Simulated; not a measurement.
# How SrCu2As2 (I4/mmm) expands on warming, part 3 of 3

Wanted: α(T), C_P(T) and B(T) of SrCu2As2 in the quasi-harmonic approximation. The starting cell is a computed one from a database.

Experimental results on record:
- heat capacity C_P per formula unit 123.5 J/mol/K near room temperature (given in “Crystal Growth and Physical Properties of SrCu2As2, SrCu2Sb2 and BaCu2Sb2”, 2011, arxiv:1112.2722)

DFT LDA, scalar-relativistic, plane waves, PAW; PAW set soft_1.

So far. Step 2 (Probe on a coarse mesh): The start is under -5.0 GPa at this level and looks like a metal on this mesh. Step 4 (Tight relaxation): The residual pressure is 0.0024 GPa, small enough for phonons. The relaxed cell has a = 4.080, c = 10.686 Å (conventional setting).

### 5. The quasi-harmonic study

Thermal expansion follows from how the free energy of the vibrations (and of the electrons in a metal) changes with strain, so the program makes strained cells, their phonons and a fit in one run.

input.yaml reads:

```yaml
crystal:
  lattice:
    - [-2.040206153, 2.040206153, 5.3431879541]
    - [2.040206153, -2.040206153, 5.3431879541]
    - [2.040206153, 2.040206153, -5.3431879541]
  atoms:
    - { symbol: Sr, position: [0.0, 0.0, 0.0] }
    - { symbol: Cu, position: [0.25, 0.75, 0.5] }
    - { symbol: Cu, position: [0.75, 0.25, 0.5] }
    - { symbol: As, position: [0.6292614913, 0.6292614913, 0.0] }
    - { symbol: As, position: [0.3707385087, 0.3707385087, 0.0] }
kpoints:
  mp_grid: { grid: [12, 12, 12] }
hamiltonian:
  xc: lda
  pseudopotentials: { kind: paw, paw: { folder: soft_1 }, xc_functional: pbe }
scf:
  occupations: { method: methfessel_paxton, width: 0.2 }
  lower_state_search: "off"
output:
  eigenvalues: true
phonons:
  method: dfpt
  qmesh: [1, 1, 1]
  temperatures: { t_max: 800.0, t_step: 50 }
  thermal_expansion: {}
```

Started as:

```
$ dft run input.yaml --threads 4 --pin off --max-ram 16384MiB --backend cpu --events-out ev --progress --plain --runs-dir out
```

Numbers of over 12 decimals in the logs are rounded to 6 here.

The log of the run:

```text
The last accepted step is kept in <dir> (removed where the run ends without a failure and the disk answers)
Engine: dft, aarch64-unknown-linux-gnu
Pseudopotentials: kind: paw
Pseudopotential: Sr, paw, valence charge 10, recommended cutoff 420 eV (normal), soft_1/Sr.paw
Pseudopotential: Cu, paw, valence charge 19, recommended cutoff 420 eV (normal), soft_1/Cu.paw
Pseudopotential: As, paw, valence charge 15, recommended cutoff 420 eV (normal), soft_1/As.paw
Functional definition: SPW92
  exchange = slater_x
  correlation = pw_c
Crystal: 5 atoms, lattice volume = 88.963 Å³
Basis set: ecut = 487.2 eV, 2163 PW (Γ), exchange–correlation on 90×90×90 points (8 copies of the dense FFT grid, shifted against one another)
Bands: 47, of which v1, the nominal top of the filled ones, is band 39 counted from 1 (38 counted from 0)
Symmetry: 16 space group operations
Space group: I4/mmm (ITA 139), of the structure as read, at distance tolerance 4.5e-5 Å
k-points: 163 of 1728
Non-local potential: Sr, projectors of the file, l = 0: 3, l = 1: 2, l = 2: 2
Non-local potential: Cu, projectors of the file, l = 0: 3, l = 1: 2, l = 2: 3, l = 3: 1
Non-local potential: As, projectors of the file, l = 0: 2, l = 1: 2, l = 2: 3, l = 3: 1
PAW form: soft (Blöchl's): semilocal exchange-correlation on the pseudo side does not see the compensation charge
PAW frozen core: Sr, regenerated for the run's functional, and the local potential with it (the file was generated under x = pbe(κ = 0.804, μ = 0.219515), c = pbe(β = 0.066725))
PAW frozen core: Cu, regenerated for the run's functional, and the local potential with it (the file was generated under x = pbe(κ = 0.804, μ = 0.219515), c = pbe(β = 0.066725))
PAW frozen core: As, regenerated for the run's functional, and the local potential with it (the file was generated under x = pbe(κ = 0.804, μ = 0.219515), c = pbe(β = 0.066725))
PAW one-centre angular grid: Sr, 110 points (default); XC on 64 Gauss nodes
PAW one-centre angular grid: Cu, 590 points (default); XC on 64 Gauss nodes
PAW one-centre angular grid: As, 590 points (default); XC on 64 Gauss nodes
Initial density: superposition of atomic densities (chi_scale 0.1, normalization cell, long waves kept (reshape's long-wave potential 0.00 eV rms))
Initial wavefunctions: pseudopotential atomic-orbital guess
Functional: x = slater, c = lda
SCF iter   1: F=—  HF=-26111.668408 eV  |F-HF|=—  |Δ(HF+E_count)|=         —  Δρ=2.67e-1  dr2=5.54e1  ethr=3.10e-3  ⟨swp⟩=8.0  Hψ=34874  notcnv=0
preconditioner: auto → Kerker (q_TF=auto, 2.669 Å⁻¹)  [metal: Δε(μ)=0.009 eV  Ē_g=8.887 eV  σ=0.200 eV  W_gap=0.04  n_scr=32 (ndim 8)  ℏωp=24.9 eV  f_vac=0.000  D(μ)=2.97/eV (n_scr^D=24)]
[...]
E_paw        = -9950.936488  (= ΣΔE_a)
  E_vpaw       = -1770.816068  (= ΣTr[D̂ρ^β])
  E_aug_tail   = 0.000798  (compensation charges beyond the density's cutoff)
  E_ewald      = -9114.970422
  E_core_change = 5.343915  (= ΣΔE_core)
  E_smearing   = -0.002086  (= −TS)
  E_closure    = 0.000000  (closes the sum)
  Σ components = -26105.901195   (vs F -26105.901195, Δ=0.00e0)
--- Forces (eV/Å), atoms counted from 1 ---
  atom   1  Sr     0.00000000     0.00000000     0.00000000
  atom   2  Cu    -0.00000000    -0.00000000    -0.00000000
  atom   3  Cu     0.00000000    -0.00000000     0.00000000
  atom   4  As     0.00000000    -0.00000000    -0.00000008
  atom   5  As    -0.00000000    -0.00000000     0.00000008
  max |Σ_I F_I| component: 9.54e-18 eV/Å
--- Stress (GPa, compression-positive) ---
        0.005212      -0.000000      -0.000000
       -0.000000       0.005212       0.000000
       -0.000000      -0.000000      -0.002788
  P = ⅓ Tr σ = 0.0025 GPa (0.025 kbar)
--- Band table (eV; the first three rows and the last of 163) ---
  k-point 0: bands = [... 35 lower, 10.3500, 10.3500, 12.7419, 12.7419, 13.0089, 14.7706, 14.8767, 15.0697, ... 4 higher]
  k-point 1: bands = [... 35 lower, 10.2946, 10.4279, 12.0743, 12.2318, 13.8876, 15.0272, 15.3113, 15.3807, ... 4 higher]
  k-point 2: bands = [... 35 lower, 10.1236, 10.4527, 11.4720, 11.5851, 15.0106, 15.0835, 15.7653, 16.5458, ... 4 higher]
  k-point 162: bands = [... 35 lower, 10.3861, 11.4473, 11.7685, 12.8485, 13.5997, 13.5997, 14.0305, 17.0552, ... 4 higher]
── thermal expansion: 5 new cells, 5 in all ──
thermal expansion: relaxation of cell 2
thermal expansion: relaxation of cell 3
thermal expansion: relaxation of cell 4
thermal expansion: relaxation of cell 5
── thermal expansion: 3 new cells, 8 in all ──
thermal expansion: relaxation of cell 6
thermal expansion: electrons of cell 6
thermal expansion: phonons of cell 6
WARN: thermal expansion: unstable_at_wavevector in the phonons of 1 cell: 6
WARN: thermal expansion: vibrations_at_or_below_zero in the phonons of 1 cell: 6
this run last wrote the structure of step 3 to <dir>
--- Relaxed structure (3 steps of the walk, 3 accepted, 0 SCFs on fresh bases) ---
  F+E_penalty+E_count = -26105.90119536 eV   max|allowed force component| = 7.733e-8 eV/Å
  atoms:
    - { symbol: Sr, position: [0, 0, 0] }
    - { symbol: Cu, position: [0.25, 0.750000, 0.500000] }
    - { symbol: Cu, position: [0.750000, 0.25, 0.500000] }
    - { symbol: As, position: [0.629256, 0.629256, 0] }
    - { symbol: As, position: [0.370744, 0.370744, 0] }
--- Thermal expansion: 8 cells in 2 rounds, 0 GPa ---
  no lower state was looked for at cell 6: scf.lower_state_search: off
  not told: vibrations stand at or below zero in cell 6 (2.000 modes a cell, the lowest at -50.9 cm⁻¹): the crystal is at no minimum there, or its k-points are too few: type the crystal that it becomes, another pressure, or a denser kpoints.mp_grid, in a new run
  unstable_at_wavevector in the phonons of 1 cell: 6
  vibrations_at_or_below_zero in the phonons of 1 cell: 6
Error: vibrations stand at or below zero in cell 6 (2.000 modes a cell, the lowest at -50.9 cm⁻¹): the crystal is at no minimum there, or its k-points are too few: type the crystal that it becomes, another pressure, or a denser kpoints.mp_grid, in a new run
[key lines of the parts left out:]
SCF converged after 4 iterations
Free energy (F): -26105.901195 eV
Fermi energy:    12.675949 eV
```

Wall time 26 min (4 threads of Arm Neoverse V1, shared host); peak memory 13 GiB.

The run ended with an error.

The program's message: “vibrations stand at or below zero in cell 6 (2.000 modes a cell, the lowest at -50.9 cm⁻¹): the crystal is at no minimum there, or its k-points are too few: type the crystal that it becomes, another p …”

### 6. Phonons of the refused cell

The study refused this cell, so its phonons are run alone to see which modes are imaginary.

input.yaml: that of step 5 with these lines changed.

```diff
@@ -24,3 +24,9 @@
   qmesh: [1, 1, 1]
-  temperatures: { t_max: 800.0, t_step: 50 }
-  thermal_expansion: {}
+  temperatures: { t_max: 1000, t_step: 50 }
+  qpath:
+    path:
+      - [[0.0, 0.0, 0.0], [0.0, 0.0, 0.5], [0.25, 0.25, 0.25], [0.0, 0.5, 0.0], [0.0, 0.0, 0.0], [0.5, 0.5, -0.5], [0.28644913, 0.71355087, -0.28644913]]
+      - [[-0.28644913, 0.28644913, 0.28644913], [0.0, 0.0, 0.0]]
+      - [[0.0, 0.0, 0.5], [-0.07289827, 0.07289827, 0.5]]
+      - [[0.5, 0.5, -0.07289827], [0.5, 0.5, -0.5]]
+    npoints: 10
```

The log of the run:

```text
zone centre: on kpoints.mp_grid the ground state, and the responses unless they are solved on pairs of k-points, stand on 280 of the mesh's 1728 k-points, reduced under 4 symmetry operations, with k and −k counted as one. Each operation leaves every solved displacement unchanged or reverses it
[...]
Crystal: 5 atoms, lattice volume = 88.963 Å³
Basis set: ecut = 420 eV, 1717 PW (Γ), exchange–correlation on 90×90×90 points (8 copies of the dense FFT grid, shifted against one another)
Bands: 47, of which v1, the nominal top of the filled ones, is band 39 counted from 1 (38 counted from 0)
Symmetry: 16 space group operations
k-points: 280 of 1728 (irreducible under 4 space group operations, time reversal used)
[...]
SCF iter   1: F=—  HF=-26111.662406 eV  |F-HF|=—  |Δ(HF+E_count)|=         —  Δρ=2.67e-1  dr2=5.55e1  ethr=3.10e-3  ⟨swp⟩=7.9  Hψ=59834  notcnv=0
[...]
SCF iter  15: F=-26105.897034 eV  HF=-26105.897034 eV  |F-HF|=2.55e-11  |Δ(HF+E_count)|=  7.28e-12  S|Δr|=    0.00e0  Δρ=6.72e-8  dr2=3.63e-12  ethr=1.00e-12  ⟨swp⟩=6.0  Hψ=58271  notcnv=0
SCF 1 converged in 15 iterations: F = -26105.897034 eV  dr2 = 3.63e-12
[...]
phonons: the bands overlap, so this run is a metal and interpolates without the dipole-dipole term. If the crystal is really an insulator or semiconductor, its LO-TO splitting is missing
DFPT response loops at Γ: preconditioner auto → Kerker (q_TF=auto, 2.669 Å⁻¹) (partly filled bands, converged f_vac=0.000); β = 1.00, the filter's whole step (`scf.mixing.beta` (0.50) is not read by the response loops under this deck's `scf.mixing.preconditioner`; to damp them name `kerker` or `kerker_dos`, under which they read `scf.mixing.beta`, and type it under 1.00, their step now; both keys bind the ground state too); Broyden in place of MSR1
SCF converged after 15 iterations
[...]
Free energy (F): -26105.897034 eV
[...]
Internal energy: -26105.894952 eV  (E = F + TS)
E sigma→0 (E₀):  -26105.896514 eV
Entropy (-TS):   -0.002082 eV (-0.416 meV/atom)
Fermi energy:    12.676830 eV
[...]
--- Band table (eV; the first three rows and the last of 280) ---
  k-point 0: bands = [... 35 lower, 10.3507, 10.3507, 12.7432, 12.7432, 13.0096, 14.7705, 14.8774, 15.0707, ... 4 higher]
  k-point 1: bands = [... 35 lower, 10.2953, 10.4291, 12.0754, 12.2331, 13.8886, 15.0281, 15.3113, 15.3815, ... 4 higher]
  k-point 2: bands = [... 35 lower, 10.1243, 10.4541, 11.4732, 11.5865, 15.0115, 15.0845, 15.7661, 16.5465, ... 4 higher]
  k-point 279: bands = [... 35 lower, 10.3870, 11.4485, 11.7692, 12.8492, 13.6008, 13.6008, 14.0315, 17.0561, ... 4 higher]
--- Phonons (Γ-DFPT): 6 representative perturbations + reference, on 280 of 1728 k-points (Σ response iterations 30) ---
  k mesh reduced under 4 symmetry operations, with k and −k counted as one. Each operation leaves every solved displacement unchanged or reverses it
  ASR residual: 9.207e-4 → 0.000e0 eV/Å²; symmetrization residual: 2.173e-4 eV/Å²
  ASR residual per site (eV/Å²): 6.48e-4 9.21e-4 9.21e-4 8.22e-5 8.22e-5
  Γ frequencies (cm⁻¹): -50.85 -50.85 0.00 0.00 0.00 120.79 122.07 122.07 134.06 180.87 186.87 192.72 192.72 206.48 206.48
--- Phonons (arbitrary-q DFPT): 1 irreducible q on the 1×1×1 mesh ---
  q = [0.0000, 0.0000, 0.0000] (star 1, of the zone-centre solve; hermiticity 6.39e-5, symmetrization 5.56e-13): -50.85 -50.85 -0.00 0.00 0.00 120.79 122.07 122.07 134.06 180.87 186.87 192.72 192.72 206.48 206.48
  sum rule: each row above includes the acoustic sum rule's correction from the zone centre's row sums; it moved no ω² by more than (1.98 cm⁻¹)²
  mesh force constants: q→R imaginary residual 0.00e0; ASR residual 9.207e-4 → 0.000e0 eV/Å²; symmetrization residual 7.105e-15 eV/Å²
  interpolated dispersion: 94 rows × 15 modes
  density of states and harmonic sums: on the 16×16×21 q-mesh, interpolated from the force constants of a 1×1×1 supercell (no non-analytic term)
  largest difference from the sums on the solved wave vectors: F 9.16e-1 eV, S 1.30e-3 and C_V 3.87e-4 eV/K
  zero-point energy: 0.119135 eV/cell   skipped modes (ω ≤ 0): 759, of them read as no rigid motion or as one in doubt: 756 (5.167e-1 modes/cell left out, lowest -66.33 cm⁻¹)   left out of the sums: 3.45e-2 of the cell's modes: C_V's classical limit lies that fraction below 3 k_B per atom; for a crystal, a wire or a layer, F and S can be off by more, and a phonons.interpolated_qmesh denser along its periods is the remedy for the sampling
```

Run time: 8.7 min. Hardware: 4 threads; peak memory 3.7 GiB; 34 min of CPU time.

Numbers from this step:

```
point group : 4/mmm
```

No LO-TO term. Modes at Γ, with each element's share of the kinetic energy (negative means imaginary):

```
mode  frequency (cm⁻¹)  symmetry  Sr %  Cu %  As %
   1             -50.9        Eg     0    51    49
   2             -50.9        Eg     0    51    49
   3               0.0         -    24    35    41
   4               0.0         -    24    35    41
   5               0.0         -    24    35    41
   6             120.8         -    72     2    26
   7             122.1         -    70    27     3
   8             122.1         -    70    27     3
   9             134.1       B1g     0   100     0
  10             180.9       A2u     4    63    33
  11             186.9       A1g     0     0   100
  12             192.7        Eu     6    38    56
  13             192.7        Eu     6    38    56
  14             206.5        Eg     0    49    51
  15             206.5        Eg     0    49    51
```

Displacements in mode 2 (-50.9 cm⁻¹), the largest set to 1:
```
Sr1  0.00  0.00  0.00
Cu2 -1.00  0.10  0.00
Cu3  1.00 -0.10  0.00
As4  0.90  0.09  0.00
As5 -0.90 -0.09  0.00
```

Displacements in mode 15 (206.5 cm⁻¹), the largest set to 1:
```
Sr1  0.00  0.00  0.00
Cu2  1.00 -0.45  0.00
Cu3 -1.00  0.45  0.00
As4  0.94  0.42  0.00
As5 -0.94 -0.42  0.00
```

The lowest solved frequency is -50.9 cm⁻¹, so the cell is unstable here and gives no valid free energy.

### 7. What came out

```
lowest frequency at the solved wavevectors : -50.9 cm⁻¹
```

**Reading.** With imaginary harmonic modes at the relaxed cell the quasi-harmonic free energy is undefined, so no expansion is obtained for this phase at this level. The softest solved mode is 51i cm⁻¹ at q = (0, 0, 0), and 1 of 1 solved wavevectors carry a mode beyond 8i cm⁻¹. Only the zone centre was solved. In a metal soft modes also hang on the k-mesh and the smearing, which were not converged here. The PAW files were made for PBE and are used here under another functional, for which the program regenerates the frozen cores.

[Logs are printed without paths, hosts, clocks, repeated set-up lines and the standing remarks that a program may print on its own settings, such as how far it seeks lower states.]

[Hosts, paths, dates, database ids (printed as entryN), source tags and the programs' standing remarks are cut or masked in the printed files.]

[A step with changed settings may run another functional than the one named; its input shows which.]
